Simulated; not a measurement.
# CsLiSO4 (Pnma) (448 atoms): from LDA to hybrid functionals, part 3 of 3

What does exact exchange change in CsLiSO4 (Pnma) (448 atoms)?

Kohn-Sham DFT, PBE, PAW (set soft_2), plane waves.

The cell: 64 Cs, 64 Li, 64 S and 256 O. Only the Γ point is sampled, in a cell whose shortest periodic width is 18 Å. Spin–orbit coupling is left out.

So far. Step 7 (Functional PBEsol): Forces differ from the reference by 127 meV/Å r.m.s., 2.4 % of their size; the pressure by -2.4 GPa and the gap by -0.067 eV. Step 8 (Changed: crystal.symmetry.detect = false): Forces differ from the reference by 0 meV/Å r.m.s., 0 % of their size.

## 10. The reference in detail (continued)

States in the cell by windows of 1 eV, zero at the Fermi level; some projections on atomic orbitals stand beside the total:

| from (eV) | to (eV) | total | O p | Cs p | O s | S p |
| --- | --- | --- | --- | --- | --- | --- |
| -18 | -17 | 19.6 | 0.7 | 0.0 | 14.8 | 3.5 |
| -17 | -16 | 2.0 | 0.1 | 0.0 | 1.5 | 0.4 |
| -16 | -11 | 0.0 | 0.0 | 0.0 | 0.0 | 0.0 |
| -11 | -10 | 25.6 | 10.9 | 0.6 | 9.2 | 0.3 |
| -10 | -9 | 96.9 | 43.7 | 4.0 | 33.6 | 1.4 |
| -9 | -8 | 148.5 | 50.1 | 68.5 | 13.5 | 12.4 |
| -8 | -7 | 525.2 | 169.9 | 260.9 | 44.8 | 38.6 |
| -7 | -6 | 100.0 | 43.2 | 31.9 | 12.2 | 10.7 |
| -6 | -5 | 47.6 | 42.9 | 1.4 | 0.5 | 0.3 |
| -5 | -4 | 288.6 | 261.8 | 6.6 | 1.7 | 3.6 |
| -4 | -3 | 267.8 | 243.5 | 5.5 | 1.1 | 4.1 |
| -3 | -2 | 92.3 | 88.2 | 0.7 | 0.3 | 0.5 |
| -2 | -1 | 236.8 | 231.5 | 0.6 | 0.5 | 0.6 |
| -1 | 0 | 89.6 | 87.2 | 0.2 | 0.2 | 0.3 |
| 0 | 1 | 1.3 | 1.2 | 0.0 | 0.0 | 0.0 |
| 1 | 3 | 0.0 | 0.0 | 0.0 | 0.0 | 0.0 |
| 3 | 4 | 8.4 | 2.0 | 0.0 | 0.9 | 1.2 |
| 4 | 5 | 62.5 | 6.1 | 0.4 | 4.1 | 3.5 |

The curve was stored every 0.10 eV, coarse against its broadening of 0.08 eV, so these counts are rough.

With fixed occupations the program's Fermi level is the highest filled level; weight inside the gap is the broadening of levels at its edges.

Between -26 and -18 eV lie 597 more states.

The stored curve holds about 2538 of the 2688 electrons; the rest, give or take the few that broadening carries across the Fermi level, lie in deeper levels below its range.

Not all projections were asked for or kept, so they needn't add up to the total.

The levels nearest the highest filled one (over half full), pooled over k-points and spins:

| level less the highest filled one (eV) | occupation |
| --- | --- |
| -0.458 | 2 |
| -0.379 | 2 |
| -0.323 | 2 |
| -0.261 | 2 |
| -0.0989 | 2 |
| 0 | 2 |
| 3.46 | 0 |
| 3.60 | 0 |
| 3.81 | 0 |
| 3.87 | 0 |
| 4.03 | 0 |
| 4.11 | 0 |

Mean Löwdin charges: Cs +0.89, Li +0.72, O -0.87, S +2.56 e (they miss 1.6 % of the electrons, so they add up to more than the cell's charge).

## 11. Distances and neighbours

Bonds and neighbours are counted at the geometry of the runs.

Density 3.46 g/cm³, 16.19 Å³ an atom.

g(r), total and by pair (bins of 0.2 Å):

| r (Å) | total | O-O | O-Cs | O-Li | O-S | Cs-Cs | Cs-Li |
| --- | --- | --- | --- | --- | --- | --- | --- |
| 1.10 | 0.02 | 0.00 | 0.00 | 0.00 | 0.13 | 0.00 | 0.00 |
| 1.30 | 1.28 | 0.00 | 0.00 | 0.00 | 7.87 | 0.00 | 0.00 |
| 1.50 | 2.12 | 0.00 | 0.00 | 0.00 | 13.03 | 0.00 | 0.00 |
| 1.70 | 0.48 | 0.00 | 0.00 | 2.09 | 0.83 | 0.00 | 0.00 |
| 1.90 | 1.18 | 0.00 | 0.00 | 7.22 | 0.00 | 0.00 | 0.00 |
| 2.10 | 0.75 | 0.86 | 0.00 | 2.88 | 0.00 | 0.00 | 0.00 |
| 2.30 | 1.08 | 3.29 | 0.00 | 0.07 | 0.00 | 0.00 | 0.00 |
| 2.50 | 0.60 | 1.82 | 0.00 | 0.00 | 0.00 | 0.00 | 0.00 |
| 2.70 | 0.07 | 0.22 | 0.00 | 0.00 | 0.00 | 0.00 | 0.00 |
| 2.90 | 0.23 | 0.60 | 0.06 | 0.00 | 0.00 | 0.00 | 0.00 |
| 3.10 | 1.20 | 1.69 | 2.14 | 0.02 | 0.00 | 0.00 | 0.00 |
| 3.30 | 1.66 | 1.62 | 4.24 | 1.08 | 0.00 | 0.00 | 0.00 |
| 3.50 | 0.79 | 0.03 | 3.02 | 0.86 | 0.00 | 0.00 | 0.33 |
| 3.70 | 1.07 | 0.00 | 3.04 | 0.04 | 0.71 | 0.00 | 5.90 |
| 3.90 | 1.37 | 0.00 | 1.29 | 2.14 | 0.85 | 0.00 | 6.72 |
| 4.10 | 1.01 | 0.10 | 0.21 | 3.51 | 0.42 | 0.00 | 4.53 |
| 4.30 | 0.88 | 0.28 | 0.00 | 1.11 | 3.42 | 1.04 | 0.43 |
| 4.50 | 0.90 | 1.11 | 0.41 | 0.01 | 2.00 | 3.16 | 0.00 |
| 4.70 | 1.04 | 2.58 | 0.43 | 0.01 | 0.10 | 1.51 | 0.00 |
| 4.90 | 0.96 | 1.70 | 1.38 | 0.42 | 0.25 | 2.60 | 0.00 |
| 5.10 | 0.79 | 0.88 | 1.58 | 0.85 | 0.65 | 0.06 | 0.00 |
| 5.30 | 1.00 | 1.69 | 1.52 | 0.05 | 0.37 | 0.74 | 0.00 |
| 5.50 | 1.46 | 1.59 | 1.04 | 0.24 | 1.93 | 2.21 | 0.00 |
| 5.70 | 1.21 | 0.26 | 0.93 | 2.79 | 2.70 | 0.09 | 0.00 |
| 5.90 | 0.81 | 0.63 | 0.44 | 1.69 | 1.50 | 0.44 | 0.00 |
| 6.10 | 0.57 | 0.80 | 0.06 | 0.25 | 0.82 | 1.85 | 0.64 |
| 6.30 | 0.84 | 0.94 | 0.06 | 0.98 | 0.93 | 0.14 | 0.52 |
| 6.50 | 0.84 | 1.11 | 0.41 | 0.71 | 0.70 | 0.00 | 0.94 |

Local excerpt of 11 atoms (numbers count through the whole input) about O382, which bears the longest force; x, y, z are measured from there.

| atom | x | y | z | distance (Å) | Löwdin charge (e) | Fx | Fy | Fz (eV/Å) |
| --- | --- | --- | --- | --- | --- | --- | --- | --- |
| O382 | 0.00 | 0.00 | 0.00 | 0.00 | -0.80 | -18.46 | -2.36 | -39.19 |
| S374 | 0.57 | 0.12 | 1.03 | 1.18 | 2.64 | 13.28 | -1.56 | 37.33 |
| Li370 | -0.39 | 0.10 | -2.05 | 2.09 | 0.72 | -0.45 | -0.80 | 0.33 |
| O392 | -0.04 | -1.22 | 1.75 | 2.13 | -1.00 | 1.67 | 1.51 | 0.40 |
| O386 | 0.05 | 1.22 | 1.81 | 2.18 | -0.89 | -0.54 | 2.87 | 1.80 |
| O378 | 1.99 | 0.11 | 1.09 | 2.27 | -0.85 | 3.90 | -0.14 | -0.49 |
| O155 | -2.34 | 0.14 | -1.98 | 3.07 | -0.84 | -1.27 | -0.76 | -0.22 |
| O413 | 0.20 | 1.50 | -2.91 | 3.29 | -0.88 | 1.13 | -0.35 | 1.90 |
| O363 | 0.30 | -1.40 | -2.96 | 3.29 | -0.92 | -1.29 | -1.28 | 2.56 |
| Cs367 | -1.99 | -2.64 | -0.10 | 3.31 | 0.89 | -0.05 | -0.28 | 0.25 |
| Cs423 | -2.01 | 2.75 | -0.13 | 3.41 | 0.89 | -0.21 | 0.19 | 0.24 |

## 12. What came out

| Property | Result |
| --- | --- |
| free energy per atom | -1292.6450 eV/atom |
| density | 3.456 g/cm³ |
| pressure | 14.12 GPa |
| r.m.s. force component | 5.352 eV/Å |
| gap (highest filled to lowest empty level) | 3.463 eV |
| wall time of the 7 DFT runs | 7.2 min |

**Reading.** In order of size, the gap is 3.28 eV (LDA), 3.40 eV (PBEsol), 3.46 eV (PBE), 4.01 eV (r2SCAN) and 5.19 eV (HSE06). Among the changes of functional, dispersion, potentials or spin set against this reference that can be judged, functional HSE06 moves the forces most, by 481 meV/Å r.m.s. (9.0 %). Left aside here: functional HSE06, support functions (486 meV/Å). The gap changes by +1.73 eV with HSE06.

The highest filled and lowest empty levels differ by 3.46 eV at Γ alone; the mesh holds the band edges only if they fold onto it, so the gap at this level can be narrower or closed.

What to keep in mind: The geometry starts from published positions, was displaced at random and isn't relaxed at this level: its force components are 5.4 eV/Å r.m.s. The stress is far from hydrostatic: its diagonal is 14.7, 6.1, 21.6 GPa, compression counted positive. The published positions, changed by the recipe (random displacements or longer bonds to H), lie far from the minimum at this level of theory. The pressure of 14 GPa belongs to a cell and atoms that aren't relaxed at this level.

Measured cost of this study's runs, whether or not they are used above (CsLiSO4, 448 atoms, k-mesh 1×1×1), all on 1 × NVIDIA GB200 with 32 threads of Arm Neoverse V2, shared host:

| run | level | cutoff | wall time |
| --- | --- | --- | --- |
| SCF and DOS | PBE | 420 eV | 8.7 s |
| SCF and DOS | HSE06 | 420 eV | 5.6 min |
| SCF and DOS | r2SCAN | 500 eV | 13 s |
| SCF and DOS | LDA | 420 eV | 7.7 s |
| SCF and DOS | HSE06, medium-accuracy support functions | 464 eV | 51 s |
| SCF and DOS | PBEsol | 420 eV | 8.1 s |
| SCF and DOS (altered settings) | PBE | 420 eV | 7.8 s |

[Hosts, paths, dates, database ids (printed as entryN), source tags and the programs' standing remarks are cut or masked in the printed files.]
